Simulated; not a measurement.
# Bilayer T-MnO2: surface electronic structure, part 3 of 4

How far below the vacuum do the levels of bilayer T-MnO2 lie, and where along the normal do they sit?

DFT, PBEsol+U, plane-wave PAW, default files, scalar-relativistic.

So far, ionisation potential, upper face (eV): step 3 (relaxing the atoms) 8.32.

## (4) Layer-resolved bands, DOS and potential (continued)

A(k,E), top over k along the path and E. Zero: valence-band maximum.

Values in eV⁻¹, 12 rows by 16 columns, each cell a mean:
```
1.57 1.47 1.60 1.96 1.59 0.97 0.91 0.91 1.29 1.74 1.74 1.31 0.93 0.93 1.20 1.55
2.10 2.22 2.32 2.10 2.46 2.78 2.49 2.71 2.55 2.43 2.45 2.63 2.75 2.73 2.28 2.11
1.61 1.60 1.58 1.44 1.03 0.69 0.98 0.75 0.92 0.97 1.00 1.06 1.07 1.13 1.53 1.61
0.11 0.11 0.11 0.13 0.11 0.09 0.09 0.09 0.10 0.17 0.16 0.10 0.09 0.09 0.10 0.11
0.08 0.09 0.17 0.30 0.31 0.26 0.19 0.22 0.29 0.25 0.13 0.08 0.07 0.07 0.08 0.08
0.67 0.85 1.32 2.26 2.54 2.82 3.65 3.25 2.61 2.56 1.76 0.77 0.27 0.39 0.73 0.64
1.80 1.80 1.59 0.83 1.54 1.81 1.01 1.40 1.78 1.43 2.05 2.43 2.25 2.02 1.77 1.84
2.05 2.31 2.18 1.76 0.73 0.17 0.15 0.15 0.41 0.85 1.19 1.99 2.74 2.93 2.46 2.06
2.58 1.98 1.55 1.42 1.41 1.70 1.94 1.88 1.36 1.39 1.19 1.72 2.12 2.16 2.61 2.67
2.63 2.75 2.67 2.52 2.58 2.38 2.18 2.23 2.67 2.66 3.01 2.35 1.89 1.70 1.79 2.53
0.28 0.36 1.12 1.64 1.17 0.82 0.54 0.66 1.03 1.53 1.49 1.46 1.45 1.50 1.08 0.30
1.56 1.49 1.08 0.97 1.48 1.81 2.06 1.96 1.61 1.05 0.53 0.09 0.10 0.10 0.74 1.54
```
Columns: k along the path (Å⁻¹) from 0 to 3.47; rows upwards: E (eV) from -6.65 to 4.75.

A(k,E), middle over k along the path and E. Zero: valence-band maximum.

Ten even steps from '0' (0.03 eV⁻¹) to '9' (5.22 eV⁻¹), each cell a mean:
```
000000000000000000000000000000
000000000000000000000000000000
000000000012221100000000000000
000000011221012211111111111000
111111111000000010000000001111
000000000000000000000000000000
000000000000000000000000000000
000000000000000000000000000000
000000000000000000000000000000
000112233322222333210000000000
111122444469996544433210011111
112222001453235421123234443221
332210133200000122333432111233
543233321000000011012345531345
011221100000000001111000145310
222222110000000001111122212322
233212333333333343322233321122
554444222222222222332221122345
001111110000000000133211111210
000001100000000001100011221000
111100001111111110000000000011
111000000001110000000000000011
```
Columns: k along the path (Å⁻¹) from 0 to 3.47; rows upwards: E (eV) from -6.65 to 4.75.

Peaks of A(k,E) at the labelled points: for each region the eleven nearest the zero at most, each over 6 % of that point's highest, and the highest may be left out; weight and spread sum the levels within three half widths or 0.3 eV, so near peaks share levels. Peaks of the spectral function, the first 40 of 96 rows:

```tsv
point	weight on	E (eV)	A (1/eV)	weight near the peak	rms spread of levels (eV)
K	total	-6.19	12.51	4	0.017
K	total	-4.39	16.63	6	0.05
K	total	-4.05	7.885	4	0.153
K	total	-3.31	11.95	6	0.104
K	total	-2.09	15.34	7	0.084
K	total	-1.03	8.873	4	0.098
K	total	2.53	10.11	4	0.056
K	total	3.31	7.024	2	0.011
K	total	3.81	11.97	4	0.034
K	top	-6.19	5.274	1.685	0.016
K	top	-4.39	6.038	2.159	0.049
K	top	-4.05	2.756	1.407	0.154
K	top	-3.45	4.513	2.562	0.105
K	top	-3.31	4.996	2.562	0.105
K	top	-2.07	5.187	2.467	0.086
K	top	-1.03	3.745	1.604	0.091
K	top	2.53	4.241	1.685	0.056
K	top	3.31	3.283	0.937	0.011
K	top	3.81	5.711	1.906	0.034
K	middle	-4.39	4.867	1.796	0.053
K	middle	-4.05	2.531	1.266	0.149
K	middle	-3.31	2.061	0.923	0.095
K	middle	-2.13	5.532	2.171	0.063
K	middle	-1.75	2.221	0.631	0.086
K	middle	-1.15	1.456	0.827	0.119
K	middle	-1.03	1.452	0.827	0.119
K	middle	-0.91	1.468	0.827	0.119
K	middle	2.53	1.747	0.679	0.052
K	middle	3.31	0.525	0.145	0.011
K	middle	3.81	0.611	0.209	0.044
Γ	total	-6.47	4.35	2	0.09
Γ	total	-6.31	4.598	2	0.09
Γ	total	-5.85	13.02	4	0.002
Γ	total	-4.05	14.95	6	0.1
Γ	total	-3.59	13.71	4	0.001
Γ	total	-1.25	6.851	2	0.031
Γ	total	-0.69	21.89	11	0.095
Γ	total	-0.55	21.1	12	0.139
Γ	total	2.89	13.28	4	0.001
Γ	total	3.37	13.19	4	0.01
```

The DOS has structure finer than the step of the table below, so its rows give means over 1 eV, whole bins alone (the curve runs from -20.5 to 7.07 eV). Peaks (eV: height): total -16.8: 10.8, -3.9: 8.08, -2.1: 6.57, 3.2: 7.31; O 2p -3.9: 4.59, -3.4: 3.44, -2.1: 4.91, -0.6: 5.31; Mn 3d -4.4: 3.51, 3.2: 5.05, 3.7: 5.80, 4.9: 3.94; O 2s -16.8: 9.66; Mn 4p* -4.0: 0.0830, -2.1: 0.0888, -1.2: 0.0877, 4.9: 0.0682.

* holds the states left over by the projection beside any projected weight of its own. DOS against E, zero at the valence-band maximum; means over each step; values in states/eV/cell:

```tsv
E (eV)	total	O 2p	Mn 3d	O 2s	Mn 4p*	Mn 4s
-20	0	0	0	0	0	0
-19	0.223	0.00676	0.00266	0.141	3.8e-4	0.0724
-18	1.53	0.0491	0.0249	1.12	0.0102	0.323
-17	5.92	0.0813	0.451	5.22	0.0334	0.116
-16	0.328	5.4e-4	0.0154	0.309	0.00156	8.8e-5
-15	0	0	0	0	0	0
-14	0	0	0	0	0	0
-13	0	0	0	0	0	0
-12	0	0	0	0	0	0
-11	0	0	0	0	0	0
-10	0	0	0	0	0	0
-9	0	0	0	0	0	0
-8	0.00106	4.0e-4	6.2e-4	1.3e-5	3.9e-6	3.0e-5
-7	1.07	0.380	0.652	0.0141	0.00631	0.0155
-6	2.17	0.754	1.36	0.0326	0.0133	0.00941
-5	3.86	1.88	1.84	0.0435	0.0243	0.0726
-4	6.93	3.88	2.76	0.137	0.0687	0.0778
-3	3.56	2.25	1.16	0.0686	0.0348	0.0457
-2	5.07	3.73	1.09	0.113	0.0652	0.0662
-1	5.49	4.55	0.772	0.0733	0.0753	0.0153
0	1.86	1.63	0.203	0.0114	0.0200	0.00173
1	0	0	0	0	0	0
2	1.24	0.615	0.547	0.0601	0.0172	0.00113
3	5.17	1.74	3.30	0.0741	0.0427	0.0144
4	3.81	0.469	3.29	0.0194	0.0228	0.00992
5	3.76	1.18	2.41	0.117	0.0396	0.00337
6	0.0257	0.00982	0.0157	3.0e-5	1.2e-4	2.5e-6
```

Simulated valence spectra by photon energy, shown to 13 eV, since a deeper line would dwarf them at some energies; the 100 % can be that line's tail at the edge; this run's widths, added to any smearing of the DOS itself: Gaussian 0.1 eV, Lorentzian 0.05 eV. The intensity by binding energy, zero at the valence-band maximum; values in % of the maximum within 13 eV:

```tsv
binding energy (eV)	21.2 eV	40.8 eV	1486.7 eV	5950 eV
-1	0.495	0.464	0.279	0.296
0	22.3	19.1	8.69	7.02
1	85.2	78.8	40.0	38.5
2	84.6	81.1	57.6	73.0
3	27.4	28.8	27.6	27.5
4	93.4	97.3	92.7	93.4
5	43.1	47.6	50.5	44.4
6	18.2	22.7	31.0	21.1
7	10.8	13.2	18.1	16.0
8	0.242	0.277	0.386	0.464
9	0.122	0.139	0.234	0.373
10	0.0798	0.0926	0.209	0.403
11	0.0575	0.0705	0.227	0.497
12	-	0.0599	0.286	0.679
```

Maxima picked by a test of local sharpness, so broad peaks and shoulders can be missing; peaks within 0.45 eV of a curve's cut are left out. Valence peaks, by row:

```tsv
photon energy (eV)	binding energy (eV)	height (% of the maximum within 13 eV)	main shell	its share (%)
21.2	6.401	22.04	O 2p	72.36
21.2	4.351	90.87	O 2p	86.56
21.2	3.951	95.51	O 2p	87.82
21.2	3.451	68.99	O 2p	89.86
21.2	2.151	95.04	O 2p	94.38
21.2	1.201	91.62	O 2p	96.21
21.2	0.601	100	O 2p	97.29
40.8	16.8	56.23	O 2s	84.36
40.8	6.401	27.69	O 2p	49.94
40.8	4.401	96.5	O 2p	69.81
40.8	3.901	100	O 2p	72.1
40.8	3.451	70.34	O 2p	76.75
40.8	2.151	90.66	O 2p	86.16
40.8	1.201	85.29	O 2p	90.4
40.8	0.601	90.94	O 2p	93.19
1487	16.8	961.4	O 2s	98.15
1487	6.401	38.49	Mn 3d	81.23
1487	4.901	53.03	Mn 3d	73.17
1487	4.451	94.81	Mn 3d	69.68
1487	3.901	100	Mn 3d	61.47
1487	2.151	62.39	Mn 3d	43.08
1487	1.251	47.01	Mn 3d	37.86
1487	0.751	39.39	O 2p	45.09
5950	16.8	2472	O 2s	99.48
5950	6.351	25.36	Mn 3d	47.29
5950	4.451	85.62	Mn 4s	30.97
5950	3.901	100	O 2s	50.42
5950	2.151	76.24	O 2s	50.74
5950	1.301	50.58	O 2s	57.39
```

From the valence-band maximum. The planar mean, electrostatic potential by z:

```tsv
z (Å)	planar mean, electrostatic potential (eV)
0	8.32
1	8.32
2	8.32
3	8.32
4	8.32
5	8.32
6	8.24
7	4.44
8	-11.4
9	-12.4
10	2.29
11	8.07
12	2.60
13	-12.2
14	-11.5
15	4.19
16	8.24
17	8.32
18	8.32
19	8.32
20	8.32
21	8.32
```

The intensity has structure finer than the step of the table below, so its rows give means over 1 eV, whole bins alone (the curve runs from -20.5 to 1.47 eV). Peaks (eV: height): O K -4.0: 87.1, -2.1: 91.5, -0.6: 99.8; O K, E along x -4.0: 105, -2.1: 96.8; O K, E along y -4.0: 105, -2.1: 96.8; O K, E along z -3.8: 54.9, -2.2: 83.8, -0.6: 159; Mn L-alpha -16.8: 19.2, -4.3: 99.6.

Shapes are the site's partial DOS without matrix elements, which overweights lines from ligand s bands. Table of intensity by emission energy less the core level's binding energy, zero at the valence-band maximum; means over each step; values in % of the unpolarised maximum:

```tsv
emission energy less the core level's binding energy (eV)	O K	O K, E along x	O K, E along y	O K, E along z	Mn L-alpha
-20	0.0504	0.0405	0.0405	0.0701	0.192
-19	0.230	0.0683	0.0683	0.552	0.456
-18	1.08	0.373	0.373	2.48	2.02
-17	1.64	0.593	0.593	3.73	13.3
-16	0.165	0.0955	0.0955	0.305	2.69
-15	0.0882	0.0807	0.0807	0.103	0.472
-14	0.0944	0.0936	0.0936	0.0959	0.332
-13	0.111	0.114	0.114	0.106	0.332
-12	0.138	0.144	0.144	0.126	0.390
-11	0.179	0.189	0.189	0.159	0.508
-10	0.246	0.262	0.262	0.212	0.730
-9	0.373	0.404	0.404	0.311	1.22
-8	0.817	0.911	0.911	0.630	3.23
-7	8.80	9.96	9.96	6.49	25.9
-6	17.4	18.3	18.3	15.6	49.8
-5	41.9	51.3	51.3	23.2	69.8
-4	79.2	94.5	94.5	48.5	92.9
-3	51.6	58.4	58.4	38.1	49.1
-2	78.9	81.4	81.4	73.9	40.5
-1	91.9	67.4	67.4	141	28.1
0	36.8	21.4	21.4	67.7	9.90
```

Sums over each group's atoms; left-over states aren't shared out by site. Site centres, by row:

```tsv
group	element	shell	occupied states	centre of occupied part (eV)	centre up to the window's top (eV)
layer 1	O	2s	1.821	-16.15	-15.44
layer 1	O	2p	4.801	-2.79	-1.692
layer 2	Mn	4s	0.4081	-12.62	-12.07
layer 2	Mn	3d	5.164	-4.63	-0.5874
layer 3	O	2s	1.821	-16.15	-15.44
layer 3	O	2p	4.798	-2.806	-1.704
middle	O	2s	1.821	-16.15	-15.44
middle	O	2p	4.798	-2.806	-1.704
other layers	Mn	4s	0.4081	-12.62	-12.07
other layers	Mn	3d	5.164	-4.63	-0.5874
other layers	O	2s	1.821	-16.15	-15.44
other layers	O	2p	4.801	-2.79	-1.692
```

Shapes are the site's partial DOS without matrix elements, which overweights lines from ligand s bands. Emission peaks, by row:

```tsv
line	energy (eV)	height (%)
O K	-6.351	16.88
O K	-4.001	87.26
O K	-2.151	91.96
O K	-1.151	92.94
O K	-0.651	100
O K, E along x	-6.451	17.28
O K, E along x	-4.051	105.2
O K, E along x	-3.451	78.38
O K, E along x	-2.151	96.91
O K, E along x	-1.251	67.82
O K, E along x	-0.651	70.73
O K, E along y	-6.451	17.28
O K, E along y	-4.051	105.2
O K, E along y	-3.451	78.38
O K, E along y	-2.151	96.91
O K, E along y	-1.251	67.82
O K, E along y	-0.651	70.73
O K, E along z	-6.301	16.85
O K, E along z	-3.851	55.12
O K, E along z	-2.251	84.14
O K, E along z	-1.151	144.1
O K, E along z	-0.601	158.6
Mn L-alpha	-16.85	19.28
Mn L-alpha	-6.301	49.57
Mn L-alpha	-4.401	100
Mn L-alpha	-3.951	97.07
Mn L-alpha	-2.351	47.21
```

The spectra weight each projected shell by its atomic cross section (Dirac–Hartree–Slater) and angular factor, for linear light with the analyser at 10° from the polarisation. Broadening, on top of any smearing of the DOS itself: a Gaussian of 0.1 eV and a Lorentzian of 0.05 eV plus 0 times the binding energy (full widths), Fermi edge at 300 K. Each atom is damped by exp[−depth/(λ cos θ)], θ = 60° from the normal, λ from the universal curve. Curves are cut 10 eV under the photon energy, above any shell that the free atom's threshold puts out of reach, or at the lower edge of the window: 11.2 eV at 21.2 eV, 20.6 eV at 40.8 eV, 20.6 eV at 1486.7 eV and 20.6 eV at 5950 eV. A star in tables and legends marks shells that hold the states left over by the projection (0.6 % of the filled ones), a stand-in for orbitals that the files don't project on. Dipole terms alone, which is rough above 3 keV; no background, satellites or final-state effects.

Share of each shell in the spectrum's area (%), by photon energy:

```tsv
shell	21.2 eV	40.8 eV	1486.7 eV	5950 eV
O 2s	0.0	8.8	71.8	87.2
O 2p	90.3	70.9	6.5	1.5
Mn 4s	0.1	0.1	2.5	7.7
Mn 3d	9.6	20.2	18.9	3.4
```

Regions along c: top from 12.7 to 18.4 Å, middle from 9.3 to 12.7 Å. The top region's edge passes close to a layer, so the weights are only a guide.

States with weight above 0.08 nearest the zero at Γ of the zone, within the window kept, -6.9 to 4.9 eV (levels that the program groups as degenerate share a row):

```tsv
E (eV)	weight, total	weight, top	weight, middle	spin
-1.29	1.00	0.37	0.28	down
-1.23	1.00	0.31	0.40	up
-0.78	1.00	0.35	0.32	down
-0.74	1.00	0.44	0.13	up
-0.71	2.00	0.64	0.76	down
-0.69	2.00	0.64	0.76	down
-0.55	2.00	0.64	0.76	up
-0.53	2.00	0.64	0.76	up
-0.52	1.00	0.44	0.13	up
-0.26	1.00	0.31	0.40	up
```

The largest force component on a free atom is 0.039 eV/Å, a little over the usual target of 0.03 eV/Å.

## (5) Core levels by total-energy differences

System of this step: MnO2. The cell holds 24 atoms: 16 O and 8 Mn. Its edges and angles: a = 5.710 Å, b = 5.710 Å, c = 22.015 Å, α = 90.0°, β = 90.0°, γ = 120.0°. It derives from MnO2. How the cell was made: sheets cut from a layered crystal; 2 sheets. Regions: L1, 4 atoms (4 O); L2, 4 atoms (4 Mn); L3, 4 atoms (4 O); mid, 4 atoms (4 O); rest, 8 atoms (4 Mn and 4 O). Vacuum lies along c.

Core levels are what XPS measures. Each chosen atom gets a core hole in a self-consistent pass of its own, in a cell repeated 2×2×1 to part the hole from its images.

input.yaml reads:

```yaml
crystal:
  lattice:
    - [5.7099108739, 6.0e-10, 0.0]
    - [-2.8549554374, 4.9449278698, 0.0]
    - [0.0, 0.0, 22.0150501733]
  atoms:
    - { symbol: O, position: [0.3333333333, 0.1666666667, 0.6547635174] }
    - { symbol: O, position: [0.3333333333, 0.6666666667, 0.6547635174] }
    - { symbol: O, position: [0.8333333333, 0.1666666667, 0.6547635174] }
    - { symbol: O, position: [0.8333333333, 0.6666666667, 0.6547635174] }
    - { symbol: Mn, position: [0.0, 0.0, 0.6114083331], spin: 4.0 }
    - { symbol: Mn, position: [0.0, 0.5, 0.6114083331], spin: 4.0 }
    - { symbol: Mn, position: [0.5, 0.0, 0.6114083331], spin: 4.0 }
    - { symbol: Mn, position: [0.5, 0.5, 0.6114083331], spin: 4.0 }
    - { symbol: O, position: [0.1666666667, 0.3333333333, 0.5680772318] }
    - { symbol: O, position: [0.1666666667, 0.8333333333, 0.5680772318] }
    - { symbol: O, position: [0.6666666667, 0.3333333333, 0.5680772318] }
    - { symbol: O, position: [0.6666666667, 0.8333333333, 0.5680772318] }
    - { symbol: O, position: [0.1666666667, 0.3333333333, 0.4319227682] }
    - { symbol: O, position: [0.1666666667, 0.8333333333, 0.4319227682] }
    - { symbol: O, position: [0.6666666667, 0.3333333333, 0.4319227682] }
    - { symbol: O, position: [0.6666666667, 0.8333333333, 0.4319227682] }
    - { symbol: Mn, position: [0.0, 0.0, 0.3885916669], spin: 4.0 }
    - { symbol: Mn, position: [0.0, 0.5, 0.3885916669], spin: 4.0 }
    - { symbol: Mn, position: [0.5, 0.0, 0.3885916669], spin: 4.0 }
    - { symbol: Mn, position: [0.5, 0.5, 0.3885916669], spin: 4.0 }
    - { symbol: O, position: [0.3333333333, 0.1666666667, 0.3452364826] }
    - { symbol: O, position: [0.3333333333, 0.6666666667, 0.3452364826] }
    - { symbol: O, position: [0.8333333333, 0.1666666667, 0.3452364826] }
    - { symbol: O, position: [0.8333333333, 0.6666666667, 0.3452364826] }
magnetization:
  spin_polarized: true
kpoints:
  mp_grid: { grid: [12, 12, 1] }
scf:
  occupations: { method: fermi_dirac, width: 0.05 }
  n_extra_bands: 8
hamiltonian:
  xc: pbesol
  pseudopotentials: { kind: paw }
  hubbard: [{ species: Mn, l: d, u_eff: 3.9 }]
output:
  forces: true
  write_potential: true
  volumetric_format: []
  core_levels: { shells: { O: "1s", Mn: "2p" }, counted_from: conduction_bottom }
```

Launch:

```sh
dft run input.yaml --threads 4 --pin off --max-ram 12288MiB --backend cpu --events-out ev --progress --plain --runs-dir out
```

Numbers of over 12 decimals in the logs are rounded to 6 here.

The log of the run:

```text
Error: inconsistent input (scf.n_extra_bands): n_bands = 116 cannot host the net starting moment |Σ_I m_I| = 32.0000 μB: with N_el = 216 the majority spin channel must hold (N_el + |M|)/2 = 124.0000 electrons at no more than one per band — at least 124 bands (116 bands cap the reachable moment at 2·n_bands − N_el = 16.0000 μB); raise scf.n_extra_bands until at least 124 bands are solved (omitted, it auto-derives to 149) or lower the seeds (crystal.atoms[].spin / magnetization.per_species / magnetization.initial_magnetization)
```

Wall time 0.11 s (4 threads of Intel Xeon Platinum 8488C (Sapphire Rapids), shared host); peak memory 0.1 GiB.

The run ended with an error.

The program's message: “Error: inconsistent input (scf.n_extra_bands): n_bands = 116 cannot host the net starting moment |Σ_I m_I| = 32.0000 μB: with N_el = 216 the majority spin channel must hold (N_el + |M|)/2 = 124.0000 e …”

(Part 3 of 4 ends here.)

[Logs are printed without paths, hosts, clocks, repeated set-up lines and the standing remarks that a program may print on its own settings, such as how far it seeks lower states.]

[Hosts, paths, dates, database ids (printed as entryN), source tags and the programs' standing remarks are cut or masked in the printed files.]

[Maps of the electrostatic potential energy from the program leave out the sawtooth potential of an applied field or a dipole correction, so their vacuum need not be flat; work functions include it.]
